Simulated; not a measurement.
# From r2SCAN to G0W0: Bi2Te2Se (R-3m)

Aim: the quasiparticle gap of Bi2Te2Se (R-3m), starting from r2SCAN.

Calculated with an electronic-structure code; r2SCAN, then G0W0 on it, plane waves, PAW.

**What was measured.**

- Gap 300 meV: optical gap edge estimated from in-plane optical conductivity; infrared reflectance with Kramers-Kronig analysis; 295 K; bulk crystal (freshly cleaved floating-zone single crystal) (“Optical properties of Bi2Te2Se at ambient and high pressure”, 2012, arxiv:1209.3593).

- Gap 285 meV: optical gap from Tauc-Lorentz fit to transmission; infrared transmission; 295 K; bulk crystal (cleaved flakes of floating-zone crystal, about 0.8-9 um thick) (“Optical properties of Bi2Te2Se at ambient and high pressure”, 2012, arxiv:1209.3593).

- Gap 0.26 eV: direct optical gap at x=1, from extrapolated squared Kubelka-Munk function; diffuse reflectance FT-IR; 300 K; powder (finely ground melt-grown ingot, not fully ordered on the chalcogen sites) (“Two Band Model Interpretation of the p to n Transition in Ternary Tetradymite Topological Insulators”, 2015, arxiv:1506.05524).

### Step 1. The starting structure

Symmetry: R-3m, No. 166, trigonal system. The conventional cell has a = 4.307 Å, b = 4.307 Å, c = 29.995 Å, α = 90.00°, β = 90.00°, γ = 120.00°. Nearest to Bi lie 3 Te at 2.99 Å and 3 Se at 3.04 Å. Nearest to Te lie 3 Bi at 2.99 Å. Nearest to Se lie 6 Bi at 3.04 Å. Farther neighbours and most contacts between anions are not listed.

The start is a cell given as: measured lattice (from a paper), with positions from the Materials Project. Spin-orbit coupling is left out unless a step names it. The default PAW set here is soft_2. Its files were made with PBE.

### Step 2. Relaxation

The structure is relaxed first.

This step: DFT, r2SCAN, plane waves, PAW.

Contents of input.yaml:

```yaml
crystal:
  lattice:
    - [2.15335, 1.243237, 9.998467]
    - [-2.15335, 1.243237, 9.998467]
    - [0.0, -2.486474, 9.998467]
  atoms:
    - { symbol: Bi, position: [0.60827876, 0.60827876, 0.60827876] }
    - { symbol: Bi, position: [0.39172124, 0.39172124, 0.39172124] }
    - { symbol: Te, position: [0.21959513, 0.21959513, 0.21959513] }
    - { symbol: Te, position: [0.78040487, 0.78040487, 0.78040487] }
    - { symbol: Se, position: [0.0, 0.0, 0.0] }
kpoints:
  mp_grid: { grid: [6, 6, 6] }
hamiltonian:
  xc: r2scan
scf:
  occupations: { method: fermi_dirac, width: 0.02 }
relax:
  f_tol: 0.02
  max_steps: 60
output:
  write_density: true
  write_potential: true
  elf: true
  volumetric_format: npy
```

The run is started by

```
$ dft run input.yaml --threads 3 --pin off --max-ram 92160MiB --backend cuda --events-out ev --progress --plain --runs-dir out --devices 1 --max-vram 13GiB  # rebuilt from the run's record
```

Numbers of over 12 decimals in the logs are rounded to 6 here.

The program printed:

```text
basis.fft_grid_basis auto: the FFT boxes are laid along the combinations [[1, -1, 0], [0, 1, 0], [0, -1, 1]] of the cell's own vectors, 4.307, 10.303 and 4.307 Å long. The dense box has 32×80×32 points. Along the cell's own vectors, as sized, it would have 80×80×80, 6.25 times as many. Of the 12 symmetry operations that the crystal satisfies within crystal.symmetry.tolerance (time reversal apart; of a slab, those tha [...]
GPUs: using 1 of 1 available (devices: 1).
Engine: dft, x86_64-unknown-linux-gnu
Pseudopotentials: kind: paw
Pseudopotential: Bi, paw, valence charge 15, recommended cutoff 500 eV (meta_gga), Bi.paw
Pseudopotential: Te, paw, valence charge 16, recommended cutoff 500 eV (meta_gga), Te.paw
Pseudopotential: Se, paw, valence charge 16, recommended cutoff 500 eV (meta_gga), Se.paw
Functional definition: r2SCAN
  parameter k0 = 0.174
  parameter k1 = 0.065
  parameter a1 = 4.9479
  exchange = r2scan_x(k0 = k0, k1 = k1, a1 = a1)
  correlation = r2scan_c
device memory: the entry about to start is reckoned to put 3.3 GiB on a device that reports 74.0 GiB free (of which the cap on the GPU budget leaves the run 13.0 GiB)
GPU FFT provider: cuFFT
GPU libraries: cuBLAS 13.8.2, cuFFT 12.4.0, cuSOLVER 12.3.4
Crystal: 5 atoms, lattice volume = 160.603 Å³
Basis set: ecut = 500 eV, 4087 PW (Γ), FFT grids on a1−a2, a2, −a2+a3, exchange–correlation on 128×320×128 points (64 copies of the dense FFT grid, shifted against one another)
Bands: 47, of which v1, the nominal top of the filled ones, is band 39 counted from 1 (38 counted from 0)
Symmetry: 12 space group operations
Space group: R-3m (ITA 166), of the structure as read, at distance tolerance 5.4e-5 Å
k-points: 32 of 216
Non-local potential: Bi, projectors of the file, l = 0: 2, l = 1: 2, l = 2: 2, l = 3: 2
Non-local potential: Te, projectors of the file, l = 0: 2, l = 1: 2, l = 2: 2, l = 3: 2
Non-local potential: Se, projectors of the file, l = 0: 2, l = 1: 2, l = 2: 3, l = 3: 1
PAW form: soft (Blöchl's): semilocal exchange-correlation on the pseudo side does not see the compensation charge
PAW frozen core: Bi, regenerated for the run's functional (the file was generated under x = pbe(κ = 0.804, μ = 0.219515), c = pbe(β = 0.066725))
PAW frozen core: Te, regenerated for the run's functional (the file was generated under x = pbe(κ = 0.804, μ = 0.219515), c = pbe(β = 0.066725))
PAW frozen core: Se, regenerated for the run's functional (the file was generated under x = pbe(κ = 0.804, μ = 0.219515), c = pbe(β = 0.066725))
PAW one-centre angular grid: Bi, 590 points (default); XC on 160 Gauss nodes
PAW one-centre angular grid: Te, 590 points (default); XC on 160 Gauss nodes
PAW one-centre angular grid: Se, 590 points (default); XC on 160 Gauss nodes
Initial density: superposition of atomic densities (neutral atoms: chi_scale 0, normalization atom), corrected by the library's trained network
Initial wavefunctions: pseudopotential atomic-orbital guess
GPU buffer pool allocated for 81920 grid points (all kernels)
GPU transforms: local potential: pruned to the plane-wave sphere, on 32×75×32; band sums: pruned to the plane-wave sphere, on 32×80×32
Functional: x = r2scan, c = r2scan; τ floored in thin density (d = 2e-4 eV/Å³)
SCF iter   1: F=—  HF=-44291.430582 eV  |F-HF|=—  |Δ(HF+E_count)|=         —  Δρ=3.84e-3  dr2=3.57e-2  dr2_τ=8.89e-3  ethr=1.77e-3  ⟨swp⟩=8.8  Hψ=6774  notcnv=0  defer=1
preconditioner: auto → Resta (q_TF=auto, 2.419 Å⁻¹)  ε∞=3.7  [insulator: Δε(μ)=0.385 eV  Ē_g=9.421 eV  σ=0.020 eV  W_gap=1.00  n_scr=42 (ndim 8)  ℏωp=15.5 eV  f_vac=0.036  D(μ)=0.00/eV (n_scr^D=0)  ε∞_Penn≈3.7]
SCF iter   2: F=—  HF=-44291.450675 eV  |F-HF|=—  |Δ(HF+E_count)|=   2.01e-2  Δρ=2.07e-3  dr2=9.45e-3  dr2_τ=2.34e-4  ethr=4.58e-5  ⟨swp⟩=3.0  Hψ=3378  notcnv=0  defer=56
SCF iter   3: F=—  HF=-44291.451568 eV  |F-HF|=—  |Δ(HF+E_count)|=   8.94e-4  Δρ=7.95e-4  dr2=2.61e-3  dr2_τ=5.70e-5  ethr=1.21e-5  ⟨swp⟩=2.2  Hψ=1894  notcnv=0  defer=56
SCF iter   4: F=—  HF=-44291.451579 eV  |F-HF|=—  |Δ(HF+E_count)|=   1.01e-5  Δρ=3.28e-4  dr2=2.05e-4  dr2_τ=4.58e-6  ethr=3.34e-6  ⟨swp⟩=2.3  Hψ=2096  notcnv=0  defer=56
SCF iter   5: F=—  HF=-44291.451632 eV  |F-HF|=—  |Δ(HF+E_count)|=   5.33e-5  Δρ=1.14e-4  dr2=2.04e-5  dr2_τ=3.25e-7  ethr=2.63e-7  ⟨swp⟩=2.0  Hψ=1843  notcnv=0  defer=56
SCF iter   6: F=-44291.451641 eV  HF=-44291.451641 eV  |F-HF|=4.17e-7  |Δ(HF+E_count)|=   9.06e-6  Δρ=2.55e-5  dr2=1.33e-6  dr2_τ=3.72e-8  ethr=1.28e-8  ⟨swp⟩=12.1  Hψ=15914  notcnv=0
SCF 1 converged in 6 iterations: F = -44291.451641 eV  dr2 = 1.33e-6
  greatest PAW one-centre occupation: 1.000 electrons in one spin orbital (limit 2), on the Se atom at site 4 (counted from 0), in its partial waves of l = 2
relax step   1: F+E_penalty+E_count = -44291.45164135 eV  Δ(F+E_penalty+E_count) = +0.000e0 eV  max|allowed force component| = 7.024e-1 eV/Å  Δτ_max = 0.0000 Å  (6 SCF iters, dr2 threshold 1.00e-5 eV, accepted)
[...]
relax step   2: F+E_penalty+E_count = -44291.51983298 eV  Δ(F+E_penalty+E_count) = -6.819e-2 eV  max|allowed force component| = 4.058e-1 eV/Å  Δτ_max = 0.1948 Å  (6 SCF iters, dr2 threshold 3.08e-5 eV, accepted)
[...]
relax step   3: F+E_penalty+E_count = -44291.53930787 eV  Δ(F+E_penalty+E_count) = -1.947e-2 eV  max|allowed force component| = 1.596e-1 eV/Å  Δτ_max = 0.0450 Å  (6 SCF iters, dr2 threshold 1.03e-5 eV, accepted)
[...]
relax step   4: F+E_penalty+E_count = -44291.54346953 eV  Δ(F+E_penalty+E_count) = -4.162e-3 eV  max|allowed force component| = 7.139e-3 eV/Å  Δτ_max = 0.0260 Å  (6 SCF iters, dr2 threshold 3.94e-6 eV, accepted)
[...]
relax step   5: F+E_penalty+E_count = -44291.54346977 eV  Δ(F+E_penalty+E_count) = -2.378e-7 eV  max|allowed force component| = 7.181e-3 eV/Å  Δτ_max = 0.0000 Å  (3 SCF iters, accepted)
device memory: the entry about to start is reckoned to put 3.7 GiB (of the 3.9 GiB reckoned in all, the device holds 0.1 GiB already) on a device that reports 75.2 GiB free (of which the cap on the GPU budget leaves the run 12.9 GiB)
NSCF: frozen V_eff on 32 k-points
the band table was solved once a step of the walk had ended and its energy, with any forces and stress, was formed, with the checks that follow a solve (6897 applications of the Hamiltonian). They found nothing against the state; the energy, forces and stress were not computed again (output.eigenvalues in the input reference)
device memory: the entry about to start is reckoned to put 3.2 GiB (of the 3.3 GiB reckoned in all, the device holds 0.1 GiB already) on a device that reports 75.0 GiB free (of which the cap on the GPU budget leaves the run 12.9 GiB)
GPU FFT provider: cuFFT
GPU libraries: cuBLAS 13.8.2, cuFFT 12.4.0, cuSOLVER 12.3.4
GPU buffer pool allocated for 81920 grid points (all kernels)
GPU transforms: local potential: pruned to the plane-wave sphere, on 32×75×32; band sums: pruned to the plane-wave sphere, on 32×80×32
iter 1 solved again at ethr=8.33e-11 eV; its pass at ethr=3.10e-3 eV (dr2=6.50e-8 eV) is discarded
SCF iter   1: F=—  HF=-44291.543470 eV  |F-HF|=—  |Δ(HF+E_count)|=         —  Δρ=5.32e-6  dr2=6.42e-8  dr2_τ=1.42e-9  ethr=8.33e-11  ⟨swp⟩=2.0  Hψ=4518  notcnv=0
preconditioner: auto → Resta (q_TF=auto, 2.419 Å⁻¹)  ε∞=3.8  [insulator: Δε(μ)=0.350 eV  Ē_g=9.236 eV  σ=0.020 eV  W_gap=1.00  n_scr=42 (ndim 8)  ℏωp=15.5 eV  f_vac=0.023  D(μ)=0.00/eV (n_scr^D=0)  ε∞_Penn≈3.8]
SCF iter   2: F=-44291.543470 eV  HF=-44291.543470 eV  |F-HF|=1.12e-8  |Δ(HF+E_count)|=   1.83e-8  Δρ=3.56e-6  dr2=2.33e-8  dr2_τ=4.88e-10  ethr=8.23e-11  ⟨swp⟩=11.8  Hψ=12539  notcnv=0
SCF 6 converged in 2 iterations: F = -44291.543470 eV  dr2 = 2.33e-8
device memory: the entry about to start is reckoned to put 3.7 GiB (of the 3.9 GiB reckoned in all, the device holds 0.1 GiB already) on a device that reports 73.0 GiB free (of which the cap on the GPU budget leaves the run 12.9 GiB)
NSCF: frozen V_eff on 32 k-points
the band table was solved once a step of the walk had ended and its energy, with any forces and stress, was formed, with the checks that follow a solve (6176 applications of the Hamiltonian). They found nothing against the state; the energy, forces and stress were not computed again (output.eigenvalues in the input reference)
SCF converged after 2 iterations
Free energy (F): -44291.543470 eV
Harris-Foulkes:  -44291.543470 eV  (|F-HF|=1.12e-8)
Internal energy: -44291.543469 eV  (E = F + TS)
E sigma→0 (E₀):  -44291.543470 eV
Entropy (-TS):   -0.000001 eV (-0.000 meV/atom)
Fermi energy:    9.230127 eV
--- Per-component energies (eV) ---
  E_band       = -1168.769148
  E_kinetic    = 1080.165855
  E_local      = -8332.320631  (includes V_loc(G=0)·N_el)
  E_nonlocal   = -90.342394
  E_hartree    = 3971.705079
  E_xc         = -611.825125
  E_vxc        = -643.470659  (∫ρ·V_xc dr)
  E_paw        = -32674.162583  (= ΣΔE_a)
  E_vpaw       = -1166.451043  (= ΣTr[D̂ρ^β])
  E_aug_tail   = -0.000834  (compensation charges beyond the density's cutoff)
  E_vtau       = 40.242826  (kinetic-family band-sum trace: ∫τ·v_τ [+ j·A + Jᵃ·Aᵃ] dr)
  E_ewald      = -7635.318872
  E_core_change = 0.556035  (= ΣΔE_core)
  E_smearing   = -0.000001  (= −TS)
  E_closure    = 0.000000  (closes the sum)
  Σ components = -44291.543470   (vs F -44291.543470, Δ=0.00e0)
--- Forces (eV/Å), atoms counted from 1 ---
  atom   1  Bi     0.00000000    -0.00000000     0.00571482
  atom   2  Bi    -0.00000000     0.00000000    -0.00571482
  atom   3  Te     0.00000000    -0.00000000     0.00722608
  atom   4  Te    -0.00000000     0.00000000    -0.00722608
  atom   5  Se     0.00000000     0.00000000     0.00000000
  max |Σ_I F_I| component: 4.63e-18 eV/Å
--- Band table (eV; the first three rows and the last of 32) ---
  k-point 0: bands = [... 35 lower, 7.4533, 7.9935, 7.9935, 9.0551, 9.4052, 10.0915, 10.0915, 11.2277, ... 4 higher]
  k-point 1: bands = [... 35 lower, 7.6809, 7.7440, 7.9785, 8.2653, 10.3911, 10.8683, 10.9481, 11.3954, ... 4 higher]
  k-point 2: bands = [... 35 lower, 6.5019, 7.5992, 7.8448, 8.3698, 10.1739, 10.8601, 11.4034, 12.0781, ... 4 higher]
  k-point 31: bands = [... 35 lower, 7.6543, 7.7311, 7.7311, 8.4634, 9.9458, 10.4375, 10.4375, 11.0931, ... 4 higher]
--- Relaxed structure (5 steps of the walk, 5 accepted, 0 SCFs on fresh bases) ---
  F+E_penalty+E_count = -44291.54346977 eV   max|allowed force component| = 7.181e-3 eV/Å
  atoms:
    - { symbol: Bi, position: [0.605832, 0.605832, 0.605832] }
    - { symbol: Bi, position: [0.394168, 0.394168, 0.394168] }
    - { symbol: Te, position: [0.214408, 0.214408, 0.214408] }
    - { symbol: Te, position: [0.785592, 0.785592, 0.785592] }
    - { symbol: Se, position: [1.850655413183441e-19, 1.8506554131834347e-19, 1.8506554131834315e-19] }
```

The job ended after 18 s (1 × NVIDIA H100 80GB HBM3 (shared by 6 runs) with 3 threads of AMD EPYC 7R13 (Zen 3), shared host; peak memory 1.3 GiB).

Step by step:

```
step  energy less that of the first step (eV)  largest force component (eV/Å)
   1                                   0.0000                          0.7024
   2                                  -0.0682                          0.4058
   3                                  -0.0877                          0.1596
   4                                  -0.0918                          0.0071
   5                                  -0.0918                          0.0072
```

The run keeps the 12 symmetry operations that it works with, so distortions that break them were not tested.

The atoms that moved most (Å):

```
atom     dx     dy      dz  length
 Te4  0.000  0.000   0.156   0.156
 Te3  0.000  0.000  -0.156   0.156
 Bi2  0.000  0.000   0.073   0.073
 Bi1  0.000  0.000  -0.073   0.073
```

Final coordinates:

```cif
data_structure
_symmetry_space_group_name_H-M 'P 1'
_symmetry_Int_Tables_number 1
_cell_length_a 10.3030
_cell_length_b 10.3030
_cell_length_c 10.3030
_cell_angle_alpha 24.128
_cell_angle_beta 24.128
_cell_angle_gamma 24.128
_cell_volume 160.60
loop_
_atom_site_label
_atom_site_type_symbol
_atom_site_fract_x
_atom_site_fract_y
_atom_site_fract_z
_atom_site_occupancy
Bi1 Bi 0.60583 0.60583 0.60583 1
Bi2 Bi 0.39417 0.39417 0.39417 1
Te3 Te 0.21441 0.21441 0.21441 1
Te4 Te 0.78559 0.78559 0.78559 1
Se5 Se 0.00000 0.00000 0.00000 1
```

(Continued in part 2 of 3.)

[Paths, hosts, dates, memory and timing lines, banners, echoed tables and standing remarks are left out of the program output.]

[Logs are printed without paths, hosts, clocks, repeated set-up lines and the standing remarks that a program may print on its own settings, such as how far it seeks lower states.]

[Runs of the session that timed out or met a known fault of the program may be left out.]

[Cells called generated may have been cut or substituted from an entry of the Crystallography Open Database or the Materials Project.]

[Hosts, paths, dates, database ids (printed as entryN), source tags and the programs' standing remarks are cut or masked in the printed files.]

[Where an RPA ε∞ is given, it is that of the G0W0 mesh and is not shown converged in it. Names of k-points follow the symmetry that the program found, which can be lower than the space group named. Band edges on a path are those of the sampled points; other points can move an edge, and change direct to indirect where valleys lie close.]

[Hybrid gaps are those of their k-mesh and are not shown converged in it.]
